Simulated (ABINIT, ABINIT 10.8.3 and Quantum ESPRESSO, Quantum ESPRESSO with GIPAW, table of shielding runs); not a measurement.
# Shieldings in CaS (Oldhamite) in space group Fm-3m from a nuclear dipole's orbital moment

Aim: the absolute shielding of each site of CaS (Oldhamite) in space group Fm-3m by linear response (GIPAW) and by the converse method, at several levels.

Main program and level: ABINIT 10.8.3 and Quantum ESPRESSO with GIPAW; DFT, plane-wave PAW; levels as the steps name them.

Most raw output is cut from this account.

The database entry behind the starting cell differs from later determinations by our own check (0.1 to 0.3 % short, probably kX units), so it need not match the best structure at ambient conditions.

### Step 1. Starting point

It takes space group Fm-3m (No. 225, cubic). The conventional cell has a = 5.686 Å, b = 5.686 Å, c = 5.686 Å, α = 90.00°, β = 90.00°, γ = 90.00°. Nearest to Ca lie 6 S at 2.84 Å. Nearest to S lie 6 Ca at 2.84 Å. Farther neighbours and most contacts between anions are not listed.

### Step 2. GIPAW: ground state

GIPAW goes first: it uses the crystal's symmetry and gives all sites in one run.

A patched development version of Quantum ESPRESSO; PAW files made with ld1.x from the pslibrary 1.0.0 recipes.

The input, scf.in:

```
&control
  calculation = 'scf'
  prefix = 'x'
  outdir = './tmp/'
  pseudo_dir = './'
/
&system
  ibrav = 0
  nat = 2
  ntyp = 2
  ecutwfc = 55
  ecutrho = 330
  nbnd = 10
/
&electrons
  conv_thr = 1.0d-10
  mixing_beta = 0.7
  electron_maxstep = 100
/
ATOMIC_SPECIES
  Ca 40.078 Ca.pbe-spn-kjpaw_psl.1.0.0-gipaw.UPF
  S 32.060 S.pbe-n-kjpaw_psl.1.0.0-gipaw.UPF
CELL_PARAMETERS angstrom
  0.00000000 2.84300000 2.84300000
  2.84300000 0.00000000 2.84300000
  2.84300000 2.84300000 0.00000000
ATOMIC_POSITIONS crystal
  Ca 0.00000000 0.00000000 0.00000000
  S 0.50000000 0.50000000 0.50000000
K_POINTS automatic
  5 5 5 0 0 0
```

Started as:

```sh
$ mpirun -np 4 pw.x -nk 4 -in scf.in > scf.out
```

Elapsed: 5.8 s, on 4 MPI ranks of Arm Neoverse V2, shared host; peak memory 0.4 GiB; 23 s of CPU time.

### Step 3. GIPAW: response

The input, nmr.in:

```
&inputgipaw
  job = 'nmr'
  prefix = 'x'
  tmp_dir = './tmp/'
  restart_mode = 'from_scratch'
  verbosity = 'low'
  q_gipaw = 0.01
  spline_ps = .true.
  conv_threshold = 1.0d-14
  use_nmr_macroscopic_shape = .false.
  pawproj(1) = .true.
  pawproj(2) = .true.
/
```

Started as:

```sh
$ mpirun -np 4 gipaw.x -in nmr.in > nmr.out
```

The job ended after 33 s (4 MPI ranks; peak memory 0.28 GiB; 2.2 min of CPU time).

### Step 4. Converse method: dipole on Ca1; PBE, zora 0, 19 Ha, 3×3×3 (4 shifts)

A nuclear dipole of one atomic unit is put on one atom. The ground state with the dipole is followed by the k-derivatives of the wave functions, and the induced orbital moment, with its sign turned, is the shielding tensor applied to the dipole's direction; the site's symmetry gives the rest. The dipole breaks time reversal, so the whole zone is sampled. JTH 2.0 datasets hold the cores' Lamb term.

The input, run.abi:

```
ndtset 2
acell 3*1.0 Angstrom
rprim
  0.00000000 2.84300000 2.84300000
  2.84300000 0.00000000 2.84300000
  2.84300000 2.84300000 0.00000000
natom 2
ntypat 2
znucl 20 16
typat 1 2
xred
  0.00000000 0.00000000 0.00000000
  0.50000000 0.50000000 0.50000000
pseudos "Ca_PBE_JTH.xml, S_PBE_JTH.xml"
ecut 19
pawecutdg 38
pawovlp -1
kptopt 3
ngkpt 3 3 3
nshiftk 4
shiftk 0.5 0.5 0.5  0.5 0 0  0 0.5 0  0 0 0.5
nband 8
occopt 1
nsym 1
symmorphi 0
istwfk *1
chkprim 0
chksymbreak 0
chksymtnons 0
optforces 0
optstress 0
pawcpxocc 2
usexcnhat 0
paral_atom 0
paral_kgb 0
prtden 0
prteig 0
prtebands 0
prtgsr 0
natnd 1
iatnd 1
atndlist 1 0 0
tolvrs1 1d-14
nstep1 50
rfddk2 1
rfdir2 1 1 1
iscf2 -3
getwfk2 -1
orbmag2 2
tolwfr2 1d-18
nstep2 30
prtwf2 0
```

Started as:

```sh
$ abinit run.abi > log
```

Hardware: 1 thread.

Along the dipole the shielding is 969.1 ppm. The Chern vector, which should vanish, has length 3.6e-07. In mesh series on salts like this, lengths over 2.5e-7 went with errors from several ppm on light ions to many hundreds on heavy ones, so the run counts as not converged.

### Step 5. Converse method: dipole on Ca1; PBE, zora 1, 19 Ha, 3×3×3 (4 shifts)

Against a zora 0 run on the same mesh, the kinetic-energy ZORA terms of the dipole are switched on, without spin-orbit coupling, to see what they add.

run.abi: that of step 4 with these lines changed.

```diff
@@ -23,2 +23,3 @@
 occopt 1
+zora 1
 nsym 1
```

Started as:

```sh
$ abinit run.abi > log
```

Along the dipole the shielding is 971.6 ppm. The Chern vector, which should vanish, has length 3.6e-07. In mesh series on salts like this, lengths over 2.5e-7 went with errors from several ppm on light ions to many hundreds on heavy ones, so the run counts as not converged.

### Step 6. Cost against result

The runs with the dipole on the other atom differ from those above in iatnd alone.

```csv
level,dipole on,shielding along it (ppm),Chern vector
"PBE, zora 0, 19 Ha, 3×3×3 (4 shifts)",Ca1,969.1,3.6e-07
"PBE, zora 0, 19 Ha, 3×3×3 (4 shifts)",S2,290.5,3.1e-06
"PBE, zora 1, 19 Ha, 3×3×3 (4 shifts)",Ca1,971.6,3.6e-07
"PBE, zora 1, 19 Ha, 3×3×3 (4 shifts)",S2,294.5,3.0e-06
```

Isotropic shieldings in ppm, all without the macroscopic shape term. Core time is summed over the runs of a row, on shared hosts.

```csv
method,functional,relativity,cutoff,mesh,core time,σ Ca1,σ S2
GIPAW (in doubt),PBE,scalar,55 Ry,5×5×5,2.6 min,964.8,356.3
converse (too coarse for a site),PBE,zora 0,19 Ha,"3×3×3, 4 shifts",–,969.1,290.5
converse (too coarse for a site),PBE,zora 1,19 Ha,"3×3×3, 4 shifts",–,971.6,294.5
```

### Step 7. Results

```yaml
sigma_iso_of_43ca_ca1_gipaw_in_doubt: 964.8 ppm
sigma_iso_of_43ca_ca1_converse_zora_0_not_converged: 969.1 ppm
sigma_iso_of_33s_s2_gipaw_in_doubt: 356.3 ppm
sigma_iso_of_33s_s2_converse_zora_0_not_converged: 290.5 ppm
```

In words: On the one mesh run at this cutoff the Chern vector is over 2.5e-7 for the dipole on Ca1 and S2, so the converse value there is not converged with mesh or cutoff. The converse values lie +4.3 ppm (Ca1) and -65.8 ppm (S2) from GIPAW's, which are in doubt themselves. GIPAW's own mesh and cutoff were not varied. The GIPAW run fails our soundness test (its mesh may be too coarse for these ions, by the f-sum rule or their weight), so its values are no yardstick here and agreement or difference proves little. GIPAW's log warns of levels that differ between two diagonalisations, on empty bands alone, which the response doesn't use. GIPAW's log counts at most 2 levels as not converged, no more than its empty bands; which ones isn't printed. This build of gipaw.x prints that it isn't audited and that its numbers are no references by themselves. Atoms are fixed at the given structure, with no thermal motion. The shape term of a sphere, left out, would add about 12 ppm to every shielding, by GIPAW's valence susceptibility.

[Logs are printed without paths, hosts, clocks, repeated set-up lines and the standing remarks that a program may print on its own settings, such as how far it seeks lower states.]

[Hosts, paths, dates, database ids (printed as entryN), source tags and the programs' standing remarks are cut or masked in the printed files.]

[This study's Quantum ESPRESSO runs used a patched development version (8.0dev).]
